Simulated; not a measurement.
# How fast states decay through Ga2S3

Wanted: the complex bands of Ga2S3 across its gap.

Main program and level: unnamed code; PBE DFT, plane waves, PAW files, in the first sound run; inputs show where later runs differ.

### Step 1. Starting point

It takes space group Imm2 (No. 44, orthorhombic). Conventional cell: a = 3.673 Å, b = 11.141 Å, c = 5.346 Å, α = 90.00°, β = 90.00°, γ = 90.00°. Nearest to Ga lie 4 S at 2.20 to 2.32 Å. S has 3 Ga at 2.32 Å nearest. S has 2 Ga at 2.20 Å nearest. Farther neighbours and most contacts between anions are not listed.

### Step 2. The bulk crystal and its band edges

The energy window and the wavevectors of the next steps follow from the band edges, so these are searched first, off the mesh as well.

File input.yaml:

```yaml
crystal:
  lattice:
    - [-1.83633776, 5.57061928, 2.67305246]
    - [1.83633776, -5.57061928, 2.67305246]
    - [1.83633776, 5.57061928, -2.67305246]
  atoms:
    - { symbol: Ga, position: [0.16642079, 0.00736566, 0.15905513] }
    - { symbol: Ga, position: [0.84831053, 0.00736566, 0.84094487] }
    - { symbol: S, position: [0.90747666, 0.24172383, 0.66575283] }
    - { symbol: S, position: [0.575971, 0.24172383, 0.33424717] }
    - { symbol: S, position: [0.25182003, 0.25182003, 0.0] }
kpoints:
  mp_grid: { grid: [7, 7, 7] }
  band_path: { path: [VBM, CBM], npoints: 30 }
scf:
  occupations: { method: fixed }
hamiltonian:
  xc: pbe
output:
  eigenvalues: true
```

Command:

```
$ dft run input.yaml --threads 2 --pin off --max-ram 4096MiB --backend cpu --events-out ev --progress --plain --runs-dir out
```

Numbers of over 12 decimals in the logs are rounded to 6 here.

The program printed:

```text
basis.fft_grid_basis auto: the FFT boxes are laid along the combinations [[1, 1, 0], [0, 1, 1], [0, 0, 1]] of the cell's own vectors, 5.346, 3.673 and 6.446 Å long. The dense box has 36×25×45 points. Along the cell's own vectors, as sized, it would have 45×45×45, 2.25 times as many. Of the 4 symmetry operations that the crystal satisfies within crystal.symmetry.tolerance (time reversal apart; of a slab, those that ke [...]
Engine: dft, x86_64-unknown-linux-gnu
Pseudopotentials: kind: paw
Pseudopotential: Ga, paw, valence charge 13, recommended cutoff 420 eV (normal), Ga.paw
Pseudopotential: S, paw, valence charge 6, recommended cutoff 420 eV (normal), S.paw
Functional definition: PBE
  parameter kappa = 0.804
  parameter beta = 0.066725
  exchange = pbe_x(kappa = kappa, mu = beta*pi^2/3)
  correlation = pbe_c(beta = beta)
Crystal: 5 atoms, lattice volume = 109.376 Å³
Basis set: ecut = 420 eV, 2133 PW (Γ), FFT grids on a1+a2, a2+a3, a3
Bands: 27, of which v1, the nominal top of the filled ones, is band 22 counted from 1 (21 counted from 0)
Symmetry: 4 space group operations
Space group: Imm2 (ITA 44), of the structure as read, at distance tolerance 4.8e-5 Å
k-points: 64 of 343 (time reversal used)
Non-local potential: Ga, projectors of the file, l = 0: 2, l = 1: 2, l = 2: 3, l = 3: 1
Non-local potential: S, projectors of the file, l = 0: 2, l = 1: 2, l = 2: 2
PAW form: soft (Blöchl's): semilocal exchange-correlation on the pseudo side does not see the compensation charge
PAW one-centre angular grid: Ga, 590 points (default); XC on 64 Gauss nodes
PAW one-centre angular grid: S, 110 points (default); XC on 64 Gauss nodes
Initial density: superposition of atomic densities (neutral atoms: chi_scale 0, normalization atom), corrected by the library's trained network
Initial wavefunctions: pseudopotential atomic-orbital guess
Functional: x = pbe(κ = 0.804, μ = 0.219515), c = pbe(β = 0.066725)
SCF iter   1: F=—  HF=-10275.525473 eV  |F-HF|=—  |Δ(HF+E_count)|=         —  Δρ=1.02e-3  dr2=1.36e-3  ethr=1.77e-3  ⟨swp⟩=4.9  Hψ=6434  notcnv=0  defer=188
preconditioner: auto → Resta (q_TF=auto, 2.344 Å⁻¹)  ε∞=3.9  [insulator: Δε(μ)=1.504 eV  Ē_g=13.850 eV  n_scr=20 (ndim 8)  ℏωp=23.6 eV  f_vac=0.018  ε∞_Penn≈3.9]
SCF iter   2: F=—  HF=-10275.525880 eV  |F-HF|=—  |Δ(HF+E_count)|=   4.06e-4  Δρ=5.18e-4  dr2=2.47e-4  ethr=3.08e-6  ⟨swp⟩=2.1  Hψ=3780  notcnv=0  defer=192
SCF iter   3: F=—  HF=-10275.526051 eV  |F-HF|=—  |Δ(HF+E_count)|=   1.72e-4  Δρ=1.40e-4  dr2=1.73e-5  ethr=5.62e-7  ⟨swp⟩=2.1  Hψ=2438  notcnv=0  defer=192
SCF iter   4: F=—  HF=-10275.526073 eV  |F-HF|=—  |Δ(HF+E_count)|=   2.17e-5  Δρ=5.04e-5  dr2=3.11e-6  ethr=3.93e-8  ⟨swp⟩=2.0  Hψ=3055  notcnv=0  defer=76
SCF iter   5: F=—  HF=-10275.526075 eV  |F-HF|=—  |Δ(HF+E_count)|=   2.27e-6  Δρ=2.80e-5  dr2=6.69e-7  ethr=7.07e-9  ⟨swp⟩=2.0  Hψ=3072  notcnv=0  defer=77
SCF iter   6: F=-10275.526075 eV  HF=-10275.526075 eV  |F-HF|=1.15e-7  |Δ(HF+E_count)|=   2.44e-7  Δρ=8.04e-6  dr2=6.68e-8  ethr=2.27e-10  ⟨swp⟩=6.1  Hψ=7795  notcnv=0
SCF 1 converged in 6 iterations: F = -10275.526075 eV  dr2 = 6.68e-8
  greatest PAW one-centre occupation: 0.995 electrons in one spin orbital (limit 2), on the Ga atom at site 0 (counted from 0), in its partial waves of l = 2
NSCF: frozen V_eff on 46 k-points
NSCF: frozen V_eff on 46 k-points
[...]
SCF converged after 6 iterations
Free energy (F): -10275.526075 eV
Harris-Foulkes:  -10275.526075 eV  (|F-HF|=1.15e-7)
Internal energy: -10275.526075 eV  (E = F + TS)
E sigma→0 (E₀):  -10275.526075 eV
Fermi energy:    5.736484 eV
--- Per-component energies (eV) ---
  E_band       = -186.680569
  E_kinetic    = 551.284481
  E_local      = -5080.144618  (includes V_loc(G=0)·N_el)
  E_nonlocal   = 939.629888
  E_hartree    = 2312.444679
  E_xc         = -428.108090
  E_vxc        = -376.568172  (∫ρ·V_xc dr)
  E_paw        = -5783.664254  (= ΣΔE_a)
  E_vpaw       = -845.771992  (= ΣTr[D̂ρ^β])
  E_aug_tail   = -0.000243  (compensation charges beyond the density's cutoff)
  E_ewald      = -2786.967918
  E_smearing   = -0.000000  (= −TS)
  E_closure    = 0.000000  (closes the sum)
  Σ components = -10275.526075   (vs F -10275.526075, Δ=0.00e0)
--- Band table (eV; the first three rows and the last of 64) ---
  k-point 0: bands = [... 18 lower, 3.5346, 4.6512, 4.7306, 5.6161, 7.2299, 8.3603, 9.8995, 10.8935, ... 1 higher]
  k-point 1: bands = [... 18 lower, 2.9647, 4.4351, 4.5092, 5.0794, 8.0354, 9.3062, 10.2466, 10.6223, ... 1 higher]
  k-point 2: bands = [... 18 lower, 2.9030, 3.7272, 4.0255, 4.4638, 8.6363, 9.3002, 9.6438, 10.0421, ... 1 higher]
  k-point 63: bands = [... 18 lower, 3.1002, 3.5674, 3.7851, 5.3172, 8.3300, 8.5419, 9.0105, 9.6571, ... 1 higher]
```

The job ended after 29 s (2 threads of Intel Xeon Platinum 8488C (Sapphire Rapids), shared host; peak memory 0.46 GiB).

This step gave:

```
free energy         : -10275.5261 eV
Fermi energy        : 5.736 eV
gap on the k-mesh   : 1.493 eV
gap on path         : 1.487 eV, by band count; negative where bands overlap
direct gap on path  : 1.614 eV
edge places on path : 0, 2.151 1/A along the path
```

The electronic bands at the labelled points (eV, zero at the Fermi level (highest filled level under fixed occupations); v1 is the highest filled band, c1 the lowest empty one):

| point | v4 | v3 | v2 | v1 | c1 | c2 | c3 | c4 |
| --- | --- | --- | --- | --- | --- | --- | --- | --- |
| VBM | -2.18 | -2.00 | -1.95 | 0.01 | 2.22 | 2.42 | 2.50 | 4.88 |
| halfway | -2.59 | -2.34 | -1.75 | -1.31 | 2.57 | 3.19 | 4.60 | 4.90 |
| CBM | -2.20 | -1.09 | -1.01 | -0.12 | 1.49 | 2.62 | 4.16 | 5.16 |

The searched edges give 1.49 eV, against 1.49 eV on the mesh.

### Step 3. Decaying states in the gap

This step: PBE DFT, plane waves, PAW files; complex bands by layer matching along the plane's normal.

The same crystal is laid in a cell whose first two vectors span the (010) plane (indices of the standard conventional cell, whose axes can be ordered otherwise than in the bulk input). At fixed energy and wavevector in the plane the solver finds all kz, real and complex. A few wavevectors are listed, (0, 0) and (0.5, 0) in units of the plane's reciprocal vectors; the slowest state needn't be among them.

File input.yaml:

```yaml
crystal:
  lattice:
    - [5.34610492, 0.0, 0.0]
    - [0.0, 3.67267552, 0.0]
    - [2.67305246, 1.83633776, 5.57061928]
  atoms:
    - { symbol: Ga, position: [0.83357921, 0.84094487, 0.31811026] }
    - { symbol: Ga, position: [0.15168947, 0.15905513, 0.68188974] }
    - { symbol: S, position: [0.09252334, 0.33424717, 0.33150566] }
    - { symbol: S, position: [0.424029, 0.66575283, 0.66849434] }
    - { symbol: S, position: [0.74817997, 0.0, 0.0] }
kpoints:
  mp_grid: { grid: [7, 7, 7] }
scf:
  occupations: { method: fixed }
hamiltonian:
  xc: pbe
output:
  eigenvalues: true
  transmission:
    leads: [[0, 0]]
    kpoints: [[0.0, 0.0], [0.5, 0.0]]
    e_range: [-1.0, 2.49]
    de: 0.06
```

The program printed:

```text
[...]
Crystal: 5 atoms, lattice volume = 109.376 Å³
Basis set: ecut = 420 eV, 2133 PW (Γ)
Bands: 27, of which v1, the nominal top of the filled ones, is band 22 counted from 1 (21 counted from 0)
Symmetry: 4 space group operations
[...]
k-points: 64 of 343 (time reversal used)
[...]
SCF iter   1: F=—  HF=-10275.525466 eV  |F-HF|=—  |Δ(HF+E_count)|=         —  Δρ=1.02e-3  dr2=1.36e-3  ethr=1.77e-3  ⟨swp⟩=4.9  Hψ=6436  notcnv=0  defer=188
[...]
SCF iter   6: F=-10275.526075 eV  HF=-10275.526075 eV  |F-HF|=1.17e-7  |Δ(HF+E_count)|=   2.13e-7  Δρ=8.12e-6  dr2=6.79e-8  ethr=2.27e-10  ⟨swp⟩=6.1  Hψ=7813  notcnv=0
SCF 1 converged in 6 iterations: F = -10275.526075 eV  dr2 = 6.79e-8
[...]
transmission: 7 of 14 steps passed
transmission: 14 of 14 steps passed
SCF converged after 6 iterations
Free energy (F): -10275.526075 eV
[...]
Internal energy: -10275.526075 eV  (E = F + TS)
E sigma→0 (E₀):  -10275.526075 eV
Fermi energy:    5.736486 eV
[...]
--- Band table (eV; the first three rows and the last of 64) ---
  k-point 0: bands = [... 18 lower, 3.5346, 4.6512, 4.7306, 5.6161, 7.2299, 8.3603, 9.8995, 10.8935, ... 1 higher]
  k-point 1: bands = [... 18 lower, 3.5915, 4.2577, 4.6165, 5.6386, 7.4749, 8.2924, 9.8608, 10.7256, ... 1 higher]
  k-point 2: bands = [... 18 lower, 3.5368, 3.7016, 4.2940, 5.6916, 7.8202, 8.1688, 9.1057, 10.7270, ... 1 higher]
  k-point 63: bands = [... 18 lower, 2.4662, 3.8138, 4.1707, 4.5158, 7.9986, 8.7289, 10.0421, 10.9289, ... 1 higher]
--- Transmission ---
  basis      : 169 plane waves across, 7 finite elements along
  points     : 2, as listed
  energies   : 59 from -1.000000 to 2.480000 eV about the Fermi level, 0.060000 eV apart; the leads are filled to 0.746708 eV, and channels, transmission and decay are at 0.740000 eV
  crystal 0  : S3Ga2, at the sites [0, 0], period 5.5706 Å: whole cells are its period
    offset         : up to 0.0000 Å between an atom of the period and one for which it stands
    channels       : 0.000000e0 a spin
    conductance    : none, the energies end too early or step too widely for 300 K: set another output.transmission.e_range or a lower de, or, where they end at an eighth of basis.ecutwfc, a higher one
    slowest decay  : 0.1853 /Å at (0.0000, 0.0000)
```

Wall time 39 s (2 threads); peak memory 0.57 GiB; 39 s of CPU time.

This step gave:

| Property | Result |
| --- | --- |
| level to which the leads are filled | 0.7467 eV from the Fermi level |
| decay constant at the filling level, zone centre | 0.1853 Å⁻¹ |
| decay constant at the filling level, slowest listed point | 0.1853 Å⁻¹ |

K parallel (0, 0); values up to 1.5 1/Å, a degenerate pair printed once or twice; energies at which all values exceed this have no row. Table of Im kz of the slowest decaying states by energy, zero at the highest filled level on the SCF mesh:

| energy (eV) | decay 1 (Å⁻¹) | decay 2 (Å⁻¹) | decay 3 (Å⁻¹) | decay 4 (Å⁻¹) |
| --- | --- | --- | --- | --- |
| -1.00 | 0.0377 | 0.0653 | 0.275 | 0.653 |
| -0.82 | 0.116 | 0.201 | 0.281 | 0.687 |
| -0.64 | 0.144 | 0.283 | 0.285 | 0.603 |
| -0.46 | 0.163 | 0.287 | 0.346 | 0.506 |
| -0.28 | 0.177 | 0.288 | 0.371 | 0.402 |
| -0.16 | 0.184 | 0.200 | 0.287 | 0.438 |
| 0.02 | 0.110 | 0.191 | 0.286 | 0.493 |
| 0.20 | 0.195 | 0.283 | 0.349 | 0.557 |
| 0.38 | 0.195 | 0.279 | 0.431 | 0.677 |
| 0.56 | 0.192 | 0.274 | 0.479 | 0.699 |
| 0.74 | 0.185 | 0.267 | 0.512 | 0.692 |
| 0.92 | 0.173 | 0.258 | 0.536 | 0.683 |
| 1.10 | 0.154 | 0.248 | 0.555 | 0.673 |
| 1.28 | 0.121 | 0.237 | 0.569 | 0.659 |
| 1.46 | 0.0519 | 0.223 | 0.579 | 0.642 |
| 1.64 | 0.206 | 0.587 | 0.621 | 0.651 |
| 1.76 | 0.193 | 0.591 | 0.603 | 0.623 |
| 1.94 | 0.169 | 0.563 | 0.592 | 0.595 |
| 2.12 | 0.130 | 0.464 | 0.597 | 0.650 |
| 2.30 | 0.0863 | 0.321 | 0.411 | 0.597 |
| 2.48 | 0.0254 | 0.351 | 0.595 | 0.701 |

K parallel (0.5, 0); values up to 1.5 1/Å, a degenerate pair printed once or twice; energies at which all values exceed this have no row. Table of Im kz of the slowest decaying states by energy, zero at the highest filled level on the SCF mesh:

| energy (eV) | decay 1 (Å⁻¹) | decay 2 (Å⁻¹) | decay 3 (Å⁻¹) | decay 4 (Å⁻¹) |
| --- | --- | --- | --- | --- |
| -1.00 | 0.321 | 0.386 | 0.635 | 1.35 |
| -0.88 | 0.324 | 0.404 | 0.623 | 1.34 |
| -0.70 | 0.328 | 0.423 | 0.598 | 1.32 |
| -0.58 | 0.330 | 0.433 | 0.573 | 1.30 |
| -0.46 | 0.331 | 0.440 | 0.536 | 1.29 |
| -0.28 | 0.332 | 0.395 | 0.447 | 1.27 |
| -0.16 | 0.332 | 0.432 | 0.449 | 1.26 |
| -0.04 | 0.332 | 0.450 | 0.518 | 1.24 |
| 0.02 | 0.332 | 0.450 | 0.542 | 1.24 |
| 0.14 | 0.331 | 0.449 | 0.575 | 1.22 |
| 0.26 | 0.329 | 0.446 | 0.598 | 1.21 |
| 0.38 | 0.327 | 0.442 | 0.614 | 1.19 |
| 0.56 | 0.324 | 0.434 | 0.632 | 1.17 |
| 0.68 | 0.321 | 0.427 | 0.641 | 1.15 |
| 0.80 | 0.317 | 0.418 | 0.648 | 1.14 |
| 0.92 | 0.313 | 0.408 | 0.653 | 1.12 |
| 1.10 | 0.307 | 0.389 | 0.659 | 1.10 |
| 1.22 | 0.302 | 0.373 | 0.661 | 1.08 |
| 1.34 | 0.297 | 0.354 | 0.663 | 1.06 |
| 1.52 | 0.289 | 0.318 | 0.318 | 0.663 |
| 1.64 | 0.283 | 0.286 | 0.662 | 1.02 |
| 1.76 | 0.241 | 0.279 | 0.661 | 1.00 |
| 1.94 | 0.113 | 0.277 | 0.658 | 0.973 |
| 2.06 | 0.281 | 0.655 | 0.953 | - |
| 2.18 | 0.0756 | 0.289 | 0.651 | 0.932 |
| 2.36 | 0.0670 | 0.301 | 0.645 | 0.899 |
| 2.48 | 0.305 | 0.640 | 0.875 | - |

At the listed wavevectors the last open channel is at -0.04 eV and the next at +1.52 eV on the grid. At +0.74 eV, the grid energy nearest the filling level (the middle of the gap on the SCF mesh), the slowest state at the listed wavevectors decays with κ = 0.185 Å⁻¹, its amplitude falling by e over 5.4 Å. Through 1 nm of this crystal that state's transmission falls by exp(−2 × 0.185 Å⁻¹ × 10 Å) = 0.025.

### Step 4. Decay over the two-dimensional zone

The listed points could miss the slowest state, so one energy near mid-gap is solved on a mesh of 8×12.

input.yaml, as its differences from that of step 3:

```diff
@@ -19,6 +19,2 @@
   eigenvalues: true
-  transmission:
-    leads: [[0, 0]]
-    kpoints: [[0.0, 0.0], [0.5, 0.0]]
-    e_range: [-1.0, 2.49]
-    de: 0.06
+  transmission: { leads: [[0, 0]], kmesh: [8, 12], e_range: [0.74, 0.75], de: 0.05 }
```

The program printed:

```text
[...]
Crystal: 5 atoms, lattice volume = 109.376 Å³
Basis set: ecut = 420 eV, 2133 PW (Γ)
Bands: 27, of which v1, the nominal top of the filled ones, is band 22 counted from 1 (21 counted from 0)
Symmetry: 4 space group operations
[...]
k-points: 64 of 343 (time reversal used)
[...]
SCF iter   1: F=—  HF=-10275.525466 eV  |F-HF|=—  |Δ(HF+E_count)|=         —  Δρ=1.02e-3  dr2=1.36e-3  ethr=1.77e-3  ⟨swp⟩=4.9  Hψ=6436  notcnv=0  defer=188
[...]
SCF iter   6: F=-10275.526075 eV  HF=-10275.526075 eV  |F-HF|=1.17e-7  |Δ(HF+E_count)|=   2.13e-7  Δρ=8.12e-6  dr2=6.79e-8  ethr=2.27e-10  ⟨swp⟩=6.1  Hψ=7813  notcnv=0
SCF 1 converged in 6 iterations: F = -10275.526075 eV  dr2 = 6.79e-8
[...]
transmission: 28 of 245 steps passed
transmission: 56 of 245 steps passed
[...]
transmission: 245 of 245 steps passed
SCF converged after 6 iterations
Free energy (F): -10275.526075 eV
[...]
Internal energy: -10275.526075 eV  (E = F + TS)
E sigma→0 (E₀):  -10275.526075 eV
Fermi energy:    5.736486 eV
[...]
--- Band table (eV; the first three rows and the last of 64) ---
  k-point 0: bands = [... 18 lower, 3.5346, 4.6512, 4.7306, 5.6161, 7.2299, 8.3603, 9.8995, 10.8935, ... 1 higher]
  k-point 1: bands = [... 18 lower, 3.5915, 4.2577, 4.6165, 5.6386, 7.4749, 8.2924, 9.8608, 10.7256, ... 1 higher]
  k-point 2: bands = [... 18 lower, 3.5368, 3.7016, 4.2940, 5.6916, 7.8202, 8.1688, 9.1057, 10.7270, ... 1 higher]
  k-point 63: bands = [... 18 lower, 2.4662, 3.8138, 4.1707, 4.5158, 7.9986, 8.7289, 10.0421, 10.9289, ... 1 higher]
--- Transmission ---
  basis      : 169 plane waves across, 7 finite elements along
  points     : 35, standing for a mesh of 8 x 12
  energies   : 1 from 0.740000 to 0.740000 eV about the Fermi level; the leads are filled to 0.746708 eV, and channels, transmission and decay are at 0.740000 eV
  crystal 0  : S3Ga2, at the sites [0, 0], period 5.5706 Å: whole cells are its period
[...]
channels       : 0.000000e0 a spin
    conductance    : none, crystal 0 has no channel at the energies, or these end too early or step too widely for 300 K: set another output.transmission.e_range or a lower de, or, where they end at an eighth of basis.ecutwfc, a higher one
    slowest decay  : 0.1853 /Å at (0.0000, 0.0000)
```

Elapsed: 44 s, on 2 threads; peak memory 0.62 GiB.

Numbers from this step:

| Property | Result |
| --- | --- |
| least decay constant on the mesh | 0.1853 Å⁻¹ |

Slowest decay constant (1/Å; 0 where a channel is open) over k1 and k2. At 0.7400 eV from the Fermi level.

Values, 12 rows by 8 columns:
```
0.271 0.262 0.281 0.301 0.305 0.301 0.281 0.262
0.301 0.272 0.269 0.289 0.299 0.289 0.269 0.272
0.324 0.302 0.274 0.275 0.282 0.275 0.274 0.302
0.329 0.315 0.297 0.264 0.257 0.264 0.297 0.315
0.323 0.306 0.293 0.258 0.219 0.258 0.293 0.306
0.319 0.297 0.296 0.253 0.185 0.253 0.296 0.297
0.323 0.306 0.293 0.258 0.219 0.258 0.293 0.306
0.329 0.315 0.297 0.264 0.257 0.264 0.297 0.315
0.324 0.302 0.274 0.275 0.282 0.275 0.274 0.302
0.301 0.272 0.269 0.289 0.299 0.289 0.269 0.272
0.271 0.262 0.281 0.301 0.305 0.301 0.281 0.262
0.257 0.275 0.298 0.307 0.310 0.307 0.298 0.275
```
Columns: k1 (b1) from -0.5 to 0.375; rows upwards: k2 (b2) from -0.5 to 0.417.

The least value on the mesh is 0.185 Å⁻¹ at +0.74 eV. At that energy the listed points give about 0.185 Å⁻¹ by interpolation, so the mesh holds no clearly slower state.

### Step 5. Band edges under strain, strain -0.01

This step: PBE DFT, plane waves, PAW files.

The edges again under strain -0.01, with the ions at fixed fractions.

input.yaml, as its differences from that of step 4:

```diff
@@ -4,3 +4,3 @@
     - [0.0, 3.67267552, 0.0]
-    - [2.67305246, 1.83633776, 5.57061928]
+    - [2.67305246, 1.83633776, 5.5149130872]
   atoms:
@@ -13,2 +13,3 @@
   mp_grid: { grid: [7, 7, 7] }
+  band_path: { path: [VBM, CBM], npoints: 30 }
 scf:
@@ -19,2 +20 @@
   eigenvalues: true
-  transmission: { leads: [[0, 0]], kmesh: [8, 12], e_range: [0.74, 0.75], de: 0.05 }
```

The program printed:

```text
[...]
Crystal: 5 atoms, lattice volume = 108.283 Å³
Basis set: ecut = 420 eV, 2117 PW (Γ)
Bands: 27, of which v1, the nominal top of the filled ones, is band 22 counted from 1 (21 counted from 0)
Symmetry: 4 space group operations
[...]
k-points: 64 of 343 (time reversal used)
[...]
SCF iter   1: F=—  HF=-10275.501377 eV  |F-HF|=—  |Δ(HF+E_count)|=         —  Δρ=1.01e-3  dr2=1.22e-3  ethr=1.77e-3  ⟨swp⟩=4.9  Hψ=6434  notcnv=0  defer=187
[...]
SCF iter   6: F=-10275.501961 eV  HF=-10275.501960 eV  |F-HF|=1.04e-7  |Δ(HF+E_count)|=   3.77e-7  Δρ=7.66e-6  dr2=6.46e-8  ethr=2.27e-10  ⟨swp⟩=6.2  Hψ=7885  notcnv=0
SCF 1 converged in 6 iterations: F = -10275.501961 eV  dr2 = 6.46e-8
[...]
NSCF: frozen V_eff on 46 k-points
[...]
SCF converged after 6 iterations
Free energy (F): -10275.501961 eV
[...]
Internal energy: -10275.501961 eV  (E = F + TS)
E sigma→0 (E₀):  -10275.501961 eV
Fermi energy:    5.811146 eV
[...]
--- Band table (eV; the first three rows and the last of 64) ---
  k-point 0: bands = [... 18 lower, 3.6404, 4.7996, 4.8336, 5.6809, 7.3834, 8.4708, 10.0509, 10.9668, ... 1 higher]
  k-point 1: bands = [... 18 lower, 3.7019, 4.3926, 4.7207, 5.7052, 7.6219, 8.3990, 10.0621, 10.9162, ... 1 higher]
  k-point 2: bands = [... 18 lower, 3.6420, 3.8198, 4.4005, 5.7624, 7.9452, 8.2756, 9.3285, 10.8009, ... 1 higher]
  k-point 63: bands = [... 18 lower, 2.5736, 3.8911, 4.3215, 4.6109, 8.1764, 8.8439, 10.1406, 11.0995, ... 1 higher]
```

Elapsed: 25 s, on 2 threads; peak memory 0.44 GiB.

This step gave:

```
free energy         : -10275.5020 eV
Fermi energy        : 5.811 eV
gap on the k-mesh   : 1.572 eV
gap on path         : 1.565 eV, by band count; negative where bands overlap
direct gap on path  : 1.703 eV
edge places on path : 0, 0.5697 1/A along the path
```

The electronic bands at the labelled points (eV, zero at the Fermi level (highest filled level under fixed occupations); v1 is the highest filled band, c1 the lowest empty one):

| point | v4 | v3 | v2 | v1 | c1 | c2 | c3 | c4 |
| --- | --- | --- | --- | --- | --- | --- | --- | --- |
| VBM | -2.19 | -1.93 | -1.90 | 0.01 | 2.23 | 2.46 | 2.64 | 4.88 |
| halfway | -2.02 | -1.99 | -1.31 | -0.06 | 2.07 | 2.49 | 3.75 | 5.02 |
| CBM | -2.17 | -1.01 | -0.98 | -0.13 | 1.57 | 2.66 | 4.24 | 5.16 |

The searched edges give 1.56 eV, against 1.57 eV on the mesh.

(Part 1 of 2 ends here.)

[Logs are printed without paths, hosts, clocks, repeated set-up lines and the standing remarks that a program may print on its own settings, such as how far it seeks lower states.]

[Hosts, paths, dates, database ids (printed as entryN), source tags and the programs' standing remarks are cut or masked in the printed files.]
